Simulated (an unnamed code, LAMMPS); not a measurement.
# Liquid (K,Li)2CO3 at 1000 K (186 atoms): cost and accuracy of settings

One fixed geometry of liquid (K,Li)2CO3 at 1000 K (186 atoms) is solved on a ladder of settings. A setting counts as converged where the r.m.s. difference of forces stays under 1 % of the r.m.s. force.

Method: Kohn-Sham DFT, PBE, PAW (set soft_2), plane waves, in the unnamed code.

This is a report of a sequence of runs, with most program output left out.

## Step 1: The starting structure

The cell holds 186 atoms: 31 C, 93 O, 24 K and 38 Li. Cell: a = 13.884 Å, b = 13.884 Å, c = 13.884 Å, α = 90.0°, β = 90.0°, γ = 90.0°. 24 K+, 38 Li+, 31 CO3 2- placed at random, at 1.9 g/cm³; overlaps pushed apart, then 10 ps at 1400 K with harmonic planar carbonate ions with charges +1 on C and -1 on O; Joung-Cheatham ions (J. Phys. Chem. B 112, 9020 (2008)); charges of ions scaled by 0.8. Snapshot after 20 ps at 1000 K and fixed volume. The starting density is a measured one.

Limits known from the start: The network of bonds at the start is that of the classical potential that made the cell, and needn't be the one that DFT or experiment would give. Sampling is at Γ alone, for a cell whose shortest periodic width is 14 Å.

## Step 2: Making the structure

A classical potential makes the cell.

This step: classical MD, harmonic planar carbonate ions with charges +1 on C and -1 on O; Joung-Cheatham ions (J. Phys. Chem. B 112, 9020 (2008)); charges of ions scaled by 0.8 (LAMMPS 22 Jul 2025 - Update 4).

in.lmp reads:

```
# liquid (K,Li)2CO3
units real
atom_style full
boundary p p p
bond_style harmonic
angle_style harmonic
dihedral_style opls
improper_style harmonic
special_bonds lj 0 0 0.5 coul 0 0 0.75
read_data data.lmp
neigh_modify delay 0 every 1 check yes one 4000
comm_modify cutoff 12.0
timestep 0.5
thermo_style custom step time temp pe press density
thermo_modify norm yes
# push overlapping molecules apart
pair_style soft 2.6
pair_coeff * * 0.0
variable a equal ramp(1,60)
fix ad all adapt 1 pair soft a * * v_a
velocity all create 1400 878325 mom yes dist gaussian
fix lim all nve/limit 0.03
fix lan all langevin 1400 1400 50 878326 zero yes
thermo 1000
run 3000 post no
unfix ad
pair_style lj/cut/coul/long 9.0
pair_modify mix arithmetic tail yes
pair_coeff 1 1 0.0860 3.4000   # C
pair_coeff 2 2 0.1553 3.1660   # O
pair_coeff 3 3 0.4297 2.8384   # K
pair_coeff 4 4 0.3367 1.4094   # Li
kspace_style pppm 1.0e-4
thermo 100
# [... 16 lines left out ...]
compute msd all msd com yes
thermo 5000
fix md all nvt temp 1000 1000 100
run 20000 post no
print "== T1000: mean square displacement over the hold $(c_msd[4]:%.2f) A^2"
unfix md
uncompute msd
write_dump all custom T1000.dump id type xs ys zs modify sort id
```

On the command line:

```sh
lmp -in in.lmp -log none -nocite
```

The input also reads data.lmp (atoms, bonds and types; not printed here).

## Step 3: Plane-wave single point

This run is the reference for what follows, at a cutoff of 420 eV.

input.yaml reads:

```yaml
crystal:
  lattice:
    - [13.88403, 0.0, 0.0]
    - [0.0, 13.88403, 0.0]
    - [0.0, 0.0, 13.88403]
  atoms:
    - { symbol: C, position: [0.63327, 0.95216, 0.21624] }
    - { symbol: O, position: [0.61136, 0.88458, 0.16444] }
    - { symbol: O, position: [0.62023, 0.04479, 0.20168] }
    - { symbol: O, position: [0.68575, 0.92386, 0.27282] }
    - { symbol: C, position: [0.14255, 0.45262, 0.47715] }
    - { symbol: O, position: [0.21848, 0.5034, 0.48493] }
    - { symbol: O, position: [0.07255, 0.49006, 0.43314] }
    - { symbol: O, position: [0.13728, 0.36771, 0.52969] }
    - { symbol: C, position: [0.53256, 0.5663, 0.48822] }
    - { symbol: O, position: [0.45537, 0.51938, 0.47125] }
    - { symbol: O, position: [0.53784, 0.59752, 0.57332] }
    - { symbol: O, position: [0.60514, 0.56299, 0.43021] }
    - { symbol: C, position: [0.26796, 0.66716, 0.871] }
    - { symbol: O, position: [0.2356, 0.7321, 0.80727] }
    - { symbol: O, position: [0.24043, 0.6824, 0.96508] }
    - { symbol: O, position: [0.30356, 0.59049, 0.83456] }
    - { symbol: C, position: [0.05778, 0.99288, 0.86599] }
    - { symbol: O, position: [0.09789, 0.03187, 0.79682] }
    - { symbol: O, position: [0.07186, 0.90727, 0.89323] }
    - { symbol: O, position: [0.00801, 0.04925, 0.90631] }
    - { symbol: C, position: [0.64584, 0.87288, 0.64084] }
    - { symbol: O, position: [0.68739, 0.81274, 0.58289] }
    - { symbol: O, position: [0.55747, 0.83706, 0.67238] }
    - { symbol: O, position: [0.68093, 0.95121, 0.64805] }
    - { symbol: C, position: [0.46713, 0.80692, 0.35224] }
    - { symbol: O, position: [0.45096, 0.78734, 0.44518] }
    - { symbol: O, position: [0.53624, 0.75011, 0.32264] }
    - { symbol: O, position: [0.42638, 0.84535, 0.28584] }
    - { symbol: C, position: [0.89136, 0.17194, 0.68141] }
    - { symbol: O, position: [0.83303, 0.24178, 0.68565] }
    - { symbol: O, position: [0.97682, 0.18217, 0.66288] }
    - { symbol: O, position: [0.86595, 0.07954, 0.68771] }
    [... 148 atom lines left out ...]
    - { symbol: Li, position: [0.77112, 0.0015, 0.74688] }
    - { symbol: Li, position: [0.94913, 0.98671, 0.76005] }
    - { symbol: Li, position: [0.26156, 0.42029, 0.88397] }
    - { symbol: Li, position: [0.36028, 0.18858, 0.29272] }
    - { symbol: Li, position: [0.77064, 0.6964, 0.54041] }
    - { symbol: Li, position: [0.59115, 0.85436, 0.01293] }
kpoints:
  mp_grid: { grid: [1, 1, 1] }
hamiltonian:
  xc: pbe
scf:
  occupations: { method: gaussian, width: 0.05 }
output:
  forces: true
  stress: true
  populations: true
  dos:
    method: { smearing: { sigma: 0.15 } }
    de: 0.1
    projected: { site_lists: { C: [C], K: [K], Li: [Li], O: [O] } }
  eigenvalues: true
  write_density: true
  write_potential: true
  volumetric_format: npy
```

On the command line:

```sh
dft run input.yaml --threads 8 --pin off --max-ram 15872MiB --backend cpu --events-out ev --progress --plain --runs-dir out
```

The job ended after 61 s (8 threads of Arm Neoverse V1, shared host; peak memory 4.5 GiB; 7.8 min of CPU time).

The run gave:

```yaml
free_energy: -105302.3036 eV
free_energy_per_atom: -566.1414 eV/atom
scf_cycles: 11
pressure: 4.23 GPa
r_m_s_force_component: 2.302 eV/Å
longest_force: 16.03 eV/Å
fermi_energy: 3.854 eV
spacing_of_highest_filled_and_lowest_empty_level: 1.542 eV
spilling_of_the_projection: 0.009207
```

The r.m.s. force component of 2.3 eV/Å and the pressure of 4.2 GPa set the scale for the differences below.

## Step 4: Spin polarised

Spin is switched on, but no starting moments are typed.

input.yaml, the sections that differ from step 3:

```yaml
scf:
  occupations: { method: gaussian, width: 0.05 }
  lower_state_search: "off"
output:
  forces: true
  stress: true
  populations: true
  dos:
    method: { smearing: { sigma: 0.1 } }
    de: 0.1
    projected: { site_lists: { C: [C], K: [K], Li: [Li], O: [O] } }
  eigenvalues: true
magnetization:
  spin_polarized: true
# crystal, kpoints, hamiltonian: as in step 3
```

It took 87 s on 8 threads; peak memory 7.3 GiB.

The program notes that spin was on with no starting moments.

Keys that differ from the reference: magnetization.spin_polarized = true and scf.lower_state_search = "off".

Forces differ from the reference by 0.007 meV/Å r.m.s., 3.0e-4 % of their size. It took 87 s and 16 cycles; the reference's time can't be set against it, since the two runs asked for unlike analyses. The run ended on the unpolarised solution; from a start without moments that doesn't show that none is preferred.

The run gave:

```yaml
free_energy: -105302.3036 eV
free_energy_per_atom: -566.1414 eV/atom
scf_cycles: 16
pressure: 4.23 GPa
r_m_s_force_component: 2.302 eV/Å
longest_force: 16.03 eV/Å
fermi_energy: 3.854 eV
spacing_of_highest_filled_and_lowest_empty_level: 1.542 eV
spilling_of_the_projection: 0.009207
```

Length of the force by element and coordination:

| element | coordination | atoms | mean length of the force (eV/Å) | spread | least | most |
| --- | --- | --- | --- | --- | --- | --- |
| C | all | 31 | 4.73 | 1.98 | 1.21 | 8.82 |
| K | all | 24 | 0.580 | 0.281 | 0.239 | 1.32 |
| K | 5 | 4 | 0.647 | 0.407 | 0.258 | 1.32 |
| K | 6 | 10 | 0.526 | 0.232 | 0.239 | 0.934 |
| K | 7 | 6 | 0.587 | 0.287 | 0.305 | 1.15 |
| K | 8 | 3 | 0.659 | 0.211 | 0.400 | 0.917 |
| K | 9 | 1 | 0.574 | 0 | 0.574 | 0.574 |
| Li | all | 38 | 0.683 | 0.302 | 0.22 | 1.36 |
| Li | 3 | 6 | 0.796 | 0.253 | 0.358 | 1.17 |
| Li | 4 | 20 | 0.724 | 0.360 | 0.22 | 1.36 |
| Li | 5 | 11 | 0.540 | 0.121 | 0.347 | 0.698 |
| Li | 6 | 1 | 0.735 | 0 | 0.735 | 0.735 |
| O | all | 93 | 3.80 | 2.87 | 0.676 | 16.0 |
| O | 2 | 1 | 2.38 | 0 | 2.38 | 2.38 |
| O | 3 | 8 | 3.95 | 2.02 | 1.64 | 7.06 |
| O | 4 | 43 | 3.78 | 3.04 | 0.676 | 16.0 |
| O | 5 | 37 | 3.70 | 2.67 | 0.837 | 11.2 |
| O | 6 | 4 | 5.02 | 4.07 | 1.40 | 11.9 |

Löwdin charges by element and coordination (they lack the spilled electrons, 0.050 e an atom on average):

| element | coordination | atoms | mean charge (e) | spread | least | most |
| --- | --- | --- | --- | --- | --- | --- |
| C | all | 31 | 0.645 | 0.0212 | 0.596 | 0.685 |
| K | all | 24 | 0.848 | 0.0118 | 0.834 | 0.871 |
| K | 5 | 4 | 0.854 | 0.0031 | 0.848 | 0.857 |
| K | 6 | 10 | 0.853 | 0.0116 | 0.840 | 0.871 |
| K | 7 | 6 | 0.844 | 0.0122 | 0.834 | 0.870 |
| K | 8 | 3 | 0.836 | 0.0012 | 0.835 | 0.838 |
| K | 9 | 1 | 0.834 | 0 | 0.834 | 0.834 |
| Li | all | 38 | 0.776 | 0.0134 | 0.753 | 0.805 |
| Li | 3 | 6 | 0.794 | 0.0081 | 0.781 | 0.805 |
| Li | 4 | 20 | 0.772 | 0.0113 | 0.753 | 0.792 |
| Li | 5 | 11 | 0.774 | 0.0099 | 0.761 | 0.791 |
| Li | 6 | 1 | 0.754 | 0 | 0.754 | 0.754 |
| O | all | 93 | -0.651 | 0.0437 | -0.783 | -0.561 |
| O | 2 | 1 | -0.580 | 0 | -0.580 | -0.580 |
| O | 3 | 8 | -0.636 | 0.0401 | -0.706 | -0.561 |
| O | 4 | 43 | -0.644 | 0.0416 | -0.735 | -0.567 |
| O | 5 | 37 | -0.659 | 0.0414 | -0.783 | -0.588 |
| O | 6 | 4 | -0.689 | 0.0512 | -0.755 | -0.611 |

Density of states as counts of states in windows of 1 eV (from the Fermi level), total and the larger projections:

| from (eV) | to (eV) | total up | total down | O p | C p | O s | K p |
| --- | --- | --- | --- | --- | --- | --- | --- |
| -14 | -13 | 40.5 | 40.5 | 0.8 | 0.1 | 0.1 | 79.6 |
| -13 | -11 | 0.0 | 0.0 | 0.0 | 0.0 | 0.0 | 0.0 |
| -11 | -10 | 0.1 | 0.1 | 0.2 | 0.0 | 0.1 | 0.0 |
| -10 | -9 | 18.6 | 18.6 | 20.8 | 0.8 | 9.8 | 0.2 |
| -9 | -8 | 26.6 | 26.6 | 31.0 | 8.4 | 9.1 | 0.3 |
| -8 | -7 | 64.3 | 64.3 | 82.4 | 26.8 | 15.0 | 0.5 |
| -7 | -6 | 14.4 | 14.4 | 18.4 | 6.2 | 3.4 | 0.1 |
| -6 | -5 | 0.0 | 0.0 | 0.0 | 0.0 | 0.0 | 0.0 |
| -5 | -4 | 19.7 | 19.7 | 37.1 | 0.2 | 0.2 | 0.1 |
| -4 | -3 | 69.5 | 69.5 | 133.0 | 0.5 | 0.4 | 0.3 |
| -3 | -2 | 38.7 | 38.7 | 74.9 | 0.3 | 0.2 | 0.1 |
| -2 | -1 | 23.9 | 23.9 | 46.8 | 0.0 | 0.1 | 0.0 |
| -1 | 0 | 3.2 | 3.2 | 6.2 | 0.0 | 0.0 | 0.0 |
| 0 | 1 | 1.0 | 1.0 | 0.8 | 0.6 | 0.1 | 0.0 |
| 1 | 2 | 1.1 | 1.1 | 0.3 | 0.2 | 0.3 | 0.0 |
| 2 | 3 | 10.3 | 10.3 | 4.1 | 4.2 | 1.1 | 0.1 |
| 3 | 4 | 22.5 | 22.5 | 9.6 | 10.7 | 1.6 | 0.1 |
| 4 | 5 | 31.2 | 31.2 | 9.4 | 9.6 | 1.7 | 0.1 |

Between -26 and -14 eV lie 249 more states.

The stored curve holds about 888 of the 1012 electrons; the rest, give or take the few that broadening carries across the Fermi level, lie in deeper levels below its range.

The levels nearest the highest filled one (over half full), pooled over k-points and spins:

| level less the highest filled one (eV) | occupation |
| --- | --- |
| -0.151 | 1 |
| -0.151 | 1 |
| -0.119 | 1 |
| -0.119 | 1 |
| 0 | 1 |
| 0 | 1 |
| 1.54 | 0 |
| 1.54 | 0 |
| 2.58 | 0 |
| 2.58 | 0 |
| 2.89 | 0 |
| 2.89 | 0 |

## Step 5: Functional LDA

LDA has no gradient correction and tends to overbind.

This step: Kohn-Sham DFT, LDA, PAW (set soft_2), plane waves (unnamed code).

input.yaml, the sections that differ from step 4:

```yaml
hamiltonian:
  xc: lda
scf:
  occupations: { method: gaussian, width: 0.05 }
output:
  forces: true
  stress: true
  populations: intrinsic
  dos:
    method: { smearing: { sigma: 0.15 } }
    de: 0.1
    projected: { site_lists: { C: [C], K: [K], Li: [Li], O: [O] } }
  eigenvalues: true
# crystal, kpoints: as in step 4
# magnetization: removed
```

The job ended after 58 s (8 threads; peak memory 4.3 GiB).

Forces differ from the reference by 309 meV/Å r.m.s., 13 % of their size; the pressure by -5.0 GPa and the gap by -0.11 eV.

## Step 6: Cutoff 250 eV

The basis is cut, and this run measures the price in accuracy. It goes from 420 to 250 eV.

This step: Kohn-Sham DFT, PBE, PAW (set soft_2), plane waves (unnamed code).

input.yaml, the sections that differ from step 5:

```yaml
hamiltonian:
  xc: pbe
output:
  forces: true
  stress: true
  populations: true
  dos:
    method: { smearing: { sigma: 0.08 } }
    de: 0.1
    projected: { site_lists: { C: [C], K: [K], Li: [Li], O: [O] } }
  eigenvalues: true
basis:
  ecutwfc: "250 eV"
# crystal, kpoints, scf: as in step 5
```

It took 34 s on 8 threads; peak memory 2.4 GiB.

The program notes that the cutoff lies under the one recommended for these potentials.

Forces differ from the reference by 282 meV/Å r.m.s., 12 % of their size, far over a tolerance of 1 %; the energy by +1109 meV/atom, the pressure by +0.35 GPa and the gap by +0.017 eV. The setting is coarser than the default on purpose.

(Part 1 of 3 ends here.)

[Logs are printed without paths, hosts, clocks, repeated set-up lines and the standing remarks that a program may print on its own settings, such as how far it seeks lower states.]

[Hosts, paths, dates, database ids (printed as entryN), source tags and the programs' standing remarks are cut or masked in the printed files.]
